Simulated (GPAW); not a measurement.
## Na2MoO4 (Fd-3m): the Na K absorption edge

Aim: the near-edge shape at the Na K edge of Na2MoO4 (Fd-3m), and what the core hole does to it.

Program: GPAW 26.7.0. Level of theory: X-ray absorption from dipole matrix elements to empty bands, plane-wave PAW LDA. Results are calculated unless marked as measured.

## 1. Starting point

The structure is cubic, space group Fd-3m (No. 227). Conventional cell: a = 9.109 Å, b = 9.109 Å, c = 9.109 Å, α = 90.00°, β = 90.00°, γ = 90.00°. Nearest to Mo lie 4 O at 1.77 Å. Nearest to Na lie 6 O at 2.40 Å. Nearest to O lie 1 Mo at 1.77 Å and 3 Na at 2.40 Å. Farther neighbours and most contacts between anions are not listed.

## 2. The field without a hole

The ground state comes first: it tells whether the system has a gap, which decides how the excited electron is treated.

scf.py reads:

```python
import numpy as np
from ase import Atoms
from ase.parallel import parprint, paropen
from gpaw import GPAW, PW, FermiDirac, Mixer, MixerDif, setup_paths
from gpaw.test import gen
setup_paths.insert(0, '.')
gen('Na', name='nch1s', xcname='LDA', corehole=(1, 0, 0), write_xml=True)
from gpaw.mpi import world
world.barrier()

atoms = Atoms('Mo2Na4O8',
    cell=[[0, 4.55443967, 4.55443967],
     [4.55443967, 0, 4.55443967],
     [4.55443967, 4.55443967, 0]],
    scaled_positions=[[0.75, 0.75, 0.75],
     [0.5, 0.5, 0.5],
     [0.125, 0.625, 0.125],
     [0.125, 0.125, 0.625],
     [0.625, 0.125, 0.125],
     [0.125, 0.125, 0.125],
     [0.86229, 0.86229, 0.41313],
     [0.38771, 0.83687, 0.38771],
     [0.86229, 0.86229, 0.86229],
     [0.83687, 0.38771, 0.38771],
     [0.86229, 0.41313, 0.86229],
     [0.38771, 0.38771, 0.83687],
     [0.41313, 0.86229, 0.86229],
     [0.38771, 0.38771, 0.38771]],
    pbc=True)
atoms.calc = calc = GPAW(legacy_gpaw=True, mode=PW(500), xc='LDA', setups={2: 'nch1s'},
    kpts={'size': (5, 5, 5), 'gamma': True}, occupations=FermiDirac(0.05),
    charge=0, mixer=Mixer(0.1, 5, 50), maxiter=150,
    convergence={'density': 0.0001}, txt='scf.txt')
energy = atoms.get_potential_energy() + calc.get_reference_energy()
ef = calc.get_fermi_level()
out = dict(energy=energy, fermi=ef, forces=atoms.get_forces().tolist())
parprint(f'all-electron energy {energy:.4f} eV, Fermi level {ef:.4f} eV')
ev = np.array([[calc.get_eigenvalues(k, s) for k in range(len(calc.get_ibz_k_points()))] for s in range(calc.get_number_of_spins())])
out['homo'], out['lumo'], out['counts'] = ev[ev < ef].max(), ev[ev > ef].min(), sorted(set((ev < ef).sum((0, 2)).tolist()))
out['filled'] = (ev[:, 0] < ef).sum(1).tolist()
import json
with paropen('out.json', 'w') as f:
    json.dump(out, f)
```

Launch:

```
$ OMP_NUM_THREADS=1 mpirun -n 4 gpaw python scf.py
```

Numbers of over 12 decimals in the logs are rounded to 6 here.

What it wrote:

```text
Input parameters:
  convergence: {density: 0.0001}
  kpts: {gamma: True,
         size: (5, 5, 5)}
  maxiter: 150
  mixer: {backend: pulay,
          beta: 0.1,
          method: separate,
          nmaxold: 5,
          weight: 50}
  mode: {ecut: 500.0,
         name: pw}
  occupations: {fixmagmom: False,
                name: fermi-dirac,
                width: 0.05}
  setups: {2: nch1s}

Initialize ...

[... PAW data sets ...]

Reference energy: -253857.724799  # eV

Spin-paired calculation

[... convergence settings ...]
Symmetries present (total): 6
  [... symmetry matrices ...]

125 k-points: 5 x 5 x 5 Monkhorst-Pack grid
19 k-points in the irreducible part of the Brillouin zone
       k-points in crystal coordinates                weights
   0:     0.00000000    0.00000000    0.00000000          1/125
   1:     0.00000000    0.20000000    0.00000000          2/125
   2:     0.00000000    0.40000000    0.00000000          2/125
   3:     0.20000000   -0.40000000    0.20000000          6/125
   4:     0.20000000    0.20000000    0.00000000          6/125
   5:     0.20000000    0.20000000    0.20000000          6/125
   6:     0.20000000    0.40000000    0.00000000          6/125
   7:     0.20000000    0.40000000    0.20000000          6/125
   8:     0.40000000   -0.20000000    0.00000000          6/125
   9:     0.40000000   -0.20000000    0.20000000         12/125
          ...
  18:     0.40000000    0.40000000    0.40000000          6/125

Wave functions: Plane wave expansion
  Cutoff energy: 500.000 eV
  Number of coefficients (min, max): 4788, 4813
  Pulay-stress correction: 0.000000 eV/Ang^3 (de/decut=0.000000)
  Using FFTW library
  Wavefunction extrapolation:
    Improved wavefunction reuse through dual PAW basis

Occupation numbers: Fermi-Dirac:
  width: 0.0500  # eV

Eigensolver
   Davidson(niter=2)

Densities:
  Coarse grid: 35*35*35 grid
  Fine grid: 70*70*70 grid
  Total Charge: 0.000000

Density mixing:
  Method: separate
  Backend: pulay
  Linear mixing parameter: 0.1
  old densities: 5
  Width of damping distribution: 1.1
  Damping of long wavelength oscillations: 50

[... Hamiltonian set-up ...]
Number of atoms: 14
Number of atomic orbitals: 86
Number of bands in calculation: 67
Number of valence electrons: 104
Bands to converge: occupied

... initialized

Initializing position-dependent things.

Density initialized from atomic densities
Creating initial wave functions:
  67 bands from LCAO basis set

                            O
                      O
                       O Mo

                O          O
                   O
                  Mo O

         Na    O

             Na
              Na
       Na

Atomic positions and initial magnetic moments

Positions:
   0 Mo     6.831660    6.831660    6.831660    ( 0.0000,  0.0000,  0.0000)
   1 Mo     4.554440    4.554440    4.554440    ( 0.0000,  0.0000,  0.0000)
   2 Na     3.415830    1.138610    3.415830    ( 0.0000,  0.0000,  0.0000)
   3 Na     3.415830    3.415830    1.138610    ( 0.0000,  0.0000,  0.0000)
   4 Na     1.138610    3.415830    3.415830    ( 0.0000,  0.0000,  0.0000)
   5 Na     1.138610    1.138610    1.138610    ( 0.0000,  0.0000,  0.0000)
   6 O      5.808823    5.808823    7.854496    ( 0.0000,  0.0000,  0.0000)
[...]
11 O      5.577276    5.577276    3.531604    ( 0.0000,  0.0000,  0.0000)
  12 O      7.854496    5.808823    5.808823    ( 0.0000,  0.0000,  0.0000)
  13 O      3.531604    3.531604    3.531604    ( 0.0000,  0.0000,  0.0000)

Unit cell:
           periodic     x           y           z      points  spacing
  1. axis:    yes    0.000000    4.554440    4.554440    35     0.1503
  2. axis:    yes    4.554440    0.000000    4.554440    35     0.1503
  3. axis:    yes    4.554440    4.554440    0.000000    35     0.1503

  Lengths:   6.440950   6.440950   6.440950
  Angles:   60.000000  60.000000  60.000000

Effective grid spacing dv^(1/3) = 0.1639

iter:   1  -126.228390
iter:   2  -112.683670   -0.59  -0.92
iter:   3  -105.520912   -0.26  -1.07
iter:   4  -105.543094   -1.83  -1.44
iter:   5  -105.367537   -1.71  -1.39
iter:   6  -104.697947   -1.44  -1.63
iter:   7  -104.618449   -2.78  -2.11
iter:   8  -104.608955   -3.41  -2.37
iter:   9  -104.616603c  -3.52  -2.81
iter:  10  -104.608369c  -3.74  -2.58
iter:  11  -104.607772c  -4.43  -3.07
iter:  12  -104.607452c  -4.73  -3.34
iter:  13  -104.607454c  -6.30  -4.03c
iter:  14  -104.607456c  -6.73  -4.07c
iter:  15  -104.607452c  -6.90  -4.15c
iter:  16  -104.607454c  -6.39  -4.26c
iter:  17  -104.607451c  -7.28  -4.28c
iter:  18  -104.607451c  -7.53c -4.73c

Converged after 18 iterations.

Dipole moment: (-1.791004, -1.791039, -1.791004) |e|*Ang

Energy contributions relative to reference atoms: (reference = -253857.724799)

Kinetic:        +29.238422
Potential:      -49.768529
External:        +0.000000
XC:             -82.610588
Entropy (-ST):   -0.000000
Local:           -1.466756
SIC:             +0.000000
--------------------------
Free energy:   -104.607451
Extrapolated:  -104.607451

Showing only first 2 kpts
 Kpt  Band  Eigenvalues  Occupancy
  0    50      0.90578    2.00000
  0    51      0.90583    2.00000
  0    52      5.30845    0.00000
  0    53      5.30845    0.00000

  1    50      0.86774    2.00000
  1    51      0.86837    2.00000
  1    52      5.33351    0.00000
  1    53      5.33351    0.00000

Fermi level: 2.25115

Gap: 4.382 eV
Transition (v -> c):
  (s=0, k=0, n=51, [0.00, 0.00, 0.00]) -> (s=0, k=4, n=52, [0.20, 0.20, 0.00])
Direct/indirect transitions are different
Direct gap: 4.403 eV
Transition at: (s=0, k=0, n=51, [0.00, 0.00, 0.00])

Forces in eV/Ang:
  0 Mo    0.00001   -0.00001    0.00001
  1 Mo   -0.00001    0.00001   -0.00001
  2 Na    0.00000   -0.00000    0.00000
  3 Na    0.00000    0.00000   -0.00000
  4 Na   -0.00000    0.00000    0.00000
  5 Na   -0.00000   -0.00000   -0.00000
  6 O     0.42965    0.42971   -0.42971
[...]
11 O    -0.42966   -0.42971    0.42971
 12 O    -0.42971    0.42971    0.42965
 13 O     0.42971    0.42966    0.42971
Scalar-relativistic atomic LDA calculation for Na (Sodium, Z=11)
Core hole in 1s state (1s occupation: 2.0)
450 radial gridpoints.
|------------------------------------------------|
|------------------------------------------------|
[... the atom generator's iteration count ...]

Energy contributions:
-------------------------
Kinetic:     +161.500230
XC:           -13.538620
Potential:   -309.611169
-------------------------
Total:       -161.649559

state      eigenvalue         ekin         rmax
-----------------------------------------------
1s^2.0 :   -37.779015    55.931653        0.093
2s^2.0 :    -2.070044     6.803056        0.609
2p^6.0 :    -1.059325     5.944816        0.540
3s^1.0 :    -0.103607     0.361914        3.239
3p^0.0 :    -0.028429     0.162927        4.946
-----------------------------------------------
(units: Bohr and Hartree)

Generating PAW setup
Kinetic energy of the core from tauc = 125.663498
Cutoffs:
rc(s)=2.270
rc(p)=2.300
rc(d)=2.340
rc(vbar)=2.330
rc(comp)=2.230
rc(nct)=2.340

Kinetic energy of the core states: 125.469417
Charge: 0.0
Core electrons: 4.0
Valence electrons: 7.0
Pseudo-core charge: 0.145027
Shape function alpha=2.011
Pseudo-electron charge 1.893155
state    eigenvalue         norm
--------------------------------
3s(1) :    -0.103607     0.998378
*s    :     0.896393
2p(6) :    -1.059325     0.124958
3p(0) :    -0.028429     0.994890
*d    :     0.000000
--------------------------------

Diagonalizing with gridspacing h=0.050

state   all-electron     PAW
-------------------------------
3s:      -0.103607    -0.103618
2p:      -1.059325    -1.059594
*d:                    0.024976
*f:                    0.060628
-------------------------------
all-electron energy -253962.3322 eV, Fermi level 2.2512 eV
```

Wall time 55 s (4 MPI ranks of Arm Neoverse V2, shared host); peak memory 0.32 GiB.

The mesh shows a gap of 4.38 eV, so the hole is first treated in a charged cell, without the excited electron.

## 3. Spectrum without a core hole, Na atom 3

This cheap baseline ignores the attraction of the hole: it shows the absorber's empty states as they are in the ground state. The data set with a hole of occupation 0 only carries the core orbital.

The absorber has 6 O at 2.40 Å (octahedral, site symmetry -3m).

xas.py reads:

```python
import numpy as np
from ase import Atoms
from ase.parallel import parprint, paropen
from gpaw import GPAW, PW, FermiDirac, Mixer, MixerDif, setup_paths
from gpaw.test import gen
setup_paths.insert(0, '.')
gen('Na', name='nch1s', xcname='LDA', corehole=(1, 0, 0), write_xml=True)
from gpaw.mpi import world
world.barrier()

atoms = Atoms('Mo2Na4O8',
    cell=[[0, 4.55443967, 4.55443967],
     [4.55443967, 0, 4.55443967],
     [4.55443967, 4.55443967, 0]],
    scaled_positions=[[0.75, 0.75, 0.75],
     [0.5, 0.5, 0.5],
     [0.125, 0.625, 0.125],
     [0.125, 0.125, 0.625],
     [0.625, 0.125, 0.125],
     [0.125, 0.125, 0.125],
     [0.86229, 0.86229, 0.41313],
     [0.38771, 0.83687, 0.38771],
     [0.86229, 0.86229, 0.86229],
     [0.83687, 0.38771, 0.38771],
     [0.86229, 0.41313, 0.86229],
     [0.38771, 0.38771, 0.83687],
     [0.41313, 0.86229, 0.86229],
     [0.38771, 0.38771, 0.38771]],
    pbc=True)
atoms.calc = calc = GPAW(legacy_gpaw=True, mode=PW(500), xc='LDA', setups={2: 'nch1s'},
    kpts={'size': (5, 5, 5), 'gamma': True}, occupations=FermiDirac(0.02),
    charge=0, mixer=Mixer(0.1, 5, 50), maxiter=150,
    convergence={'density': 0.0001}, txt='scf.txt')
energy = atoms.get_potential_energy() + calc.get_reference_energy()
ef = calc.get_fermi_level()
out = dict(energy=energy, fermi=ef, forces=atoms.get_forces().tolist())
parprint(f'all-electron energy {energy:.4f} eV, Fermi level {ef:.4f} eV')
ev = np.array([[calc.get_eigenvalues(k, s) for k in range(len(calc.get_ibz_k_points()))] for s in range(calc.get_number_of_spins())])
out['homo'], out['lumo'], out['counts'] = ev[ev < ef].max(), ev[ev > ef].min(), sorted(set((ev < ef).sum((0, 2)).tolist()))
out['filled'] = (ev[:, 0] < ef).sum(1).tolist()

from ase.units import Ha
from gpaw.xas import dipole_matrix_elements
nb = int(calc.get_number_of_electrons() / 2) + 125
top, nb = nb, nb + 8 + nb // 12
nscf = calc.fixed_density(kpts={'size': (4, 4, 4), 'gamma': True}, nbands=nb,
    convergence={'bands': top, 'eigenstates': 1e-5}, maxiter=60, txt='nscf.txt')
cell = atoms.cell.array
ops = [cell.T @ U.T @ np.linalg.inv(cell.T) for U in nscf.wfs.kd.symmetry.op_scc]
filled = [52]  # bands filled in the ground state, by spin
E = np.arange(-25, 34, 0.1)
fwhm = np.interp(E, [4, 25], [0.9, 3.5])
Y, X, zero, highest = 0, 0, 1e9, 1e9
for spin in range(nscf.get_number_of_spins()):
    wfs = nscf.wfs
    A = dipole_matrix_elements(wfs.setups[2])
    eps = np.zeros((wfs.kd.nibzkpts, nb))
    d = np.zeros((3, A.shape[1], wfs.kd.nibzkpts, nb), complex)
    for kpt in wfs.kpt_u:
        if kpt.s == spin and 2 in kpt.P_ani:
            eps[kpt.k] = kpt.eps_n * Ha
            d[:, :, kpt.k] = (kpt.weight * wfs.nspins / 2) ** 0.5 * np.inner(A, kpt.P_ani[2])
    world.sum(eps)
    world.sum(d)
    T = np.einsum('amkn,bmkn->abkn', d, d.conj()).real
    T = sum(np.einsum('ai,ijkn,bj->abkn', R, T, R) for R in ops) / len(ops)
    empty = np.ones_like(eps, bool) & (np.arange(nb) >= filled[spin])
    zero, highest = min(zero, eps[empty].min()), min(highest, eps[:, top - 1].min())
    lines = [(eps, T, empty)] if spin == 0 else lines + [(eps, T, empty)]
for eps, T, empty in lines:
    f = np.einsum('aakn->akn', T).reshape(3, -1)
    x = eps.ravel() - zero
    w = np.interp(x, E, fwhm) / 2.35482
    g = np.exp(-0.5 * ((E[:, None] - x) / w) ** 2) / (w * (2 * np.pi) ** 0.5)
    Y = Y + (f * empty.ravel()) @ g.T
    X = X + (f * ~empty.ravel()) @ g.T
out.update(E=E.round(2).tolist(), xas=Y.tolist(), xes=X.tolist(), zero=zero, valid=highest - zero, nk=len(eps), nb=nb)
for i in range(0, len(E), 10):
    parprint(f'{E[i]:7.2f}', *(f'{v:10.3e}' for v in Y[:, i]))
import json
with paropen('out.json', 'w') as f:
    json.dump(out, f)
```

Launch:

```
$ OMP_NUM_THREADS=1 mpirun -n 4 gpaw python xas.py
```

What it wrote:

```text
Input parameters:
  convergence: {density: 0.0001}
  kpts: {gamma: True,
         size: (5, 5, 5)}
  maxiter: 150
  mixer: {backend: pulay,
          beta: 0.1,
          method: separate,
          nmaxold: 5,
          weight: 50}
  mode: {ecut: 500.0,
         name: pw}
  occupations: {fixmagmom: False,
                name: fermi-dirac,
                width: 0.02}
  setups: {2: nch1s}

Initialize ...

[...]
*d    :     0.000000
--------------------------------

Diagonalizing with gridspacing h=0.050

state   all-electron     PAW
-------------------------------
3s:      -0.103607    -0.103618
2p:      -1.059325    -1.059594
*d:                    0.024976
*f:                    0.060628
-------------------------------
all-electron energy -253962.3322 eV, Fermi level 2.1511 eV
[...]
32.00  5.662e-06  5.662e-06  5.662e-06
  33.00  5.972e-06  5.972e-06  5.972e-06
[key lines of the parts left out:]
Converged after 18 iterations.
Dipole moment: (-1.791004, -1.791039, -1.791004) |e|*Ang
Free energy:   -104.607451
Fermi level: 2.15115
```

Wall time 2.5 min (4 MPI ranks); peak memory 0.47 GiB; 9.9 min of CPU time.

The Na K spectrum, Na atom 3, no core hole (energy from the lowest empty level; intensity scaled to a mean of 1 over the first 20 eV):

| E (eV) | intensity |
| --- | --- |
| -2.0 | 0.00 |
| -1.5 | 0.00 |
| -1.0 | 0.00 |
| -0.5 | 0.05 |
| 0.0 | 0.18 |
| 0.5 | 0.17 |
| 1.0 | 0.19 |
| 1.5 | 0.37 |
| 2.0 | 0.35 |
| 2.5 | 0.27 |
| 3.0 | 0.16 |
| 3.5 | 0.12 |
| 4.0 | 0.29 |
| 4.5 | 0.52 |
| 5.0 | 0.67 |
| 5.5 | 0.78 |
| 6.0 | 0.78 |
| 6.5 | 0.84 |
| 7.0 | 0.98 |
| 7.5 | 1.04 |
| 8.0 | 1.17 |
| 8.5 | 1.28 |
| 9.0 | 1.24 |
| 9.5 | 1.12 |
| 10.0 | 0.99 |
| 10.5 | 0.85 |
| 11.0 | 0.80 |
| 11.5 | 0.91 |
| 12.0 | 1.15 |
| 12.5 | 1.50 |
| 13.0 | 1.89 |
| 13.5 | 2.24 |
| 14.0 | 2.46 |
| 14.5 | 2.46 |
| 15.0 | 2.26 |
| 15.5 | 1.91 |
| 16.0 | 1.55 |
| 16.5 | 1.24 |
| 17.0 | 1.01 |
| 17.5 | 0.85 |
| 18.0 | 0.75 |
| 18.5 | 0.71 |
| 19.0 | 0.73 |
| 19.5 | 0.78 |
| 20.0 | 0.87 |
| 20.5 | 0.96 |
| 21.0 | 1.04 |
| 21.5 | 1.07 |
| 22.0 | 1.06 |
| 22.5 | 1.00 |
| 23.0 | 0.91 |
| 23.5 | 0.81 |
| 24.0 | 0.72 |
| 24.5 | 0.64 |
| 25.0 | 0.58 |
| 25.5 | 0.54 |
| 26.0 | 0.50 |
| 26.5 | 0.48 |
| 27.0 | 0.46 |
| 27.5 | 0.45 |
| 28.0 | 0.44 |
| 28.5 | 0.43 |
| 29.0 | 0.43 |
| 29.5 | 0.43 |
| 30.0 | 0.43 |
| 30.5 | 0.44 |
| 31.0 | 0.45 |
| 31.5 | 0.46 |
| 32.0 | 0.48 |

Main maxima below 24 eV (height): 0.2 eV (0.20), 1.7 eV (0.39), 8.6 eV (1.28), 14.3 eV (2.49) and 21.6 eV (1.07). A K edge sees empty p states on the absorber.

The same matrix elements for filled bands give the Na K emission of Na atom 3 (ground-state approximation; energy from the lowest empty level, largest value 1):

| E (eV) | emission |
| --- | --- |
| -24.00 | 0.28 |
| -23.25 | 0.00 |
| -22.50 | 0.00 |
| -21.75 | 0.00 |
| -21.00 | 0.00 |
| -20.25 | 0.00 |
| -19.50 | 0.01 |
| -18.75 | 0.00 |
| -18.00 | 0.00 |
| -17.25 | 0.00 |
| -16.50 | 0.00 |
| -15.75 | 0.00 |
| -15.00 | 0.00 |
| -14.25 | 0.00 |
| -13.50 | 0.00 |
| -12.75 | 0.00 |
| -12.00 | 0.00 |
| -11.25 | 0.00 |
| -10.50 | 0.00 |
| -9.75 | 0.00 |
| -9.00 | 0.00 |
| -8.25 | 0.00 |
| -7.50 | 0.00 |
| -6.75 | 0.00 |
| -6.00 | 0.00 |
| -5.25 | 0.00 |
| -4.50 | 0.00 |
| -3.75 | 0.00 |
| -3.00 | 0.00 |
| -2.25 | 0.00 |
| -1.50 | 0.00 |
| -0.75 | 0.00 |
| 0.00 | 0.00 |
| 0.75 | 0.00 |
| 1.50 | 0.00 |
| 2.25 | 0.00 |
| 3.00 | 0.00 |

Emission maxima: -24.6 eV (1.00).

## 4. Cell without a hole, the energy reference

The photon energy needs a difference of total energies, so the cell and mesh of the coming hole run are first run without a hole.

Edit scf.py of step 2 so:

```diff
@@ -30,3 +30,3 @@
 atoms.calc = calc = GPAW(legacy_gpaw=True, mode=PW(500), xc='LDA', setups={2: 'nch1s'},
-    kpts={'size': (5, 5, 5), 'gamma': True}, occupations=FermiDirac(0.05),
+    kpts={'size': (4, 4, 4), 'gamma': True}, occupations=FermiDirac(0.02),
     charge=0, mixer=Mixer(0.1, 5, 50), maxiter=150,
```

Launch:

```
$ OMP_NUM_THREADS=1 mpirun -n 4 gpaw python scf.py
```

What it wrote:

```text
Input parameters:
  convergence: {density: 0.0001}
  kpts: {gamma: True,
         size: (4, 4, 4)}
  maxiter: 150
  mixer: {backend: pulay,
          beta: 0.1,
          method: separate,
          nmaxold: 5,
          weight: 50}
  mode: {ecut: 500.0,
         name: pw}
  occupations: {fixmagmom: False,
                name: fermi-dirac,
                width: 0.02}
  setups: {2: nch1s}

Initialize ...

[...]
3s(1) :    -0.103607     0.998378
*s    :     0.896393
2p(6) :    -1.059325     0.124958
3p(0) :    -0.028429     0.994890
*d    :     0.000000
--------------------------------

Diagonalizing with gridspacing h=0.050

state   all-electron     PAW
-------------------------------
3s:      -0.103607    -0.103618
2p:      -1.059325    -1.059594
*d:                    0.024976
*f:                    0.060628
-------------------------------
all-electron energy -253962.3235 eV, Fermi level 2.1511 eV
[key lines of the parts left out:]
Converged after 16 iterations.
Dipole moment: (-1.790091, -1.790125, -1.790091) |e|*Ang
Free energy:   -104.598708
Fermi level: 2.15115
```

Run time: 41 s. Hardware: 4 MPI ranks; peak memory 0.31 GiB; 2.7 min of CPU time.

Reference energy: -253962.323 eV with the cores included.

(Continued in part 2 of 2.)

[Banner, clock and machine lines of the logs are left out without a mark of their own.]

[Logs are printed without paths, hosts, clocks, repeated set-up lines and the standing remarks that a program may print on its own settings, such as how far it seeks lower states.]

[Hosts, paths, dates, database ids (printed as entryN), source tags and the programs' standing remarks are cut or masked in the printed files.]

[Lists of maxima count a maximum above −3 eV only where it reaches 4 % of the highest in the window and stands out from its surroundings by 2 % of it (1.5 % where it reaches 55 %); shoulders and weaker maxima are passed over, and of the rest the first, up to two pre-edge ones and the few strongest are named.]
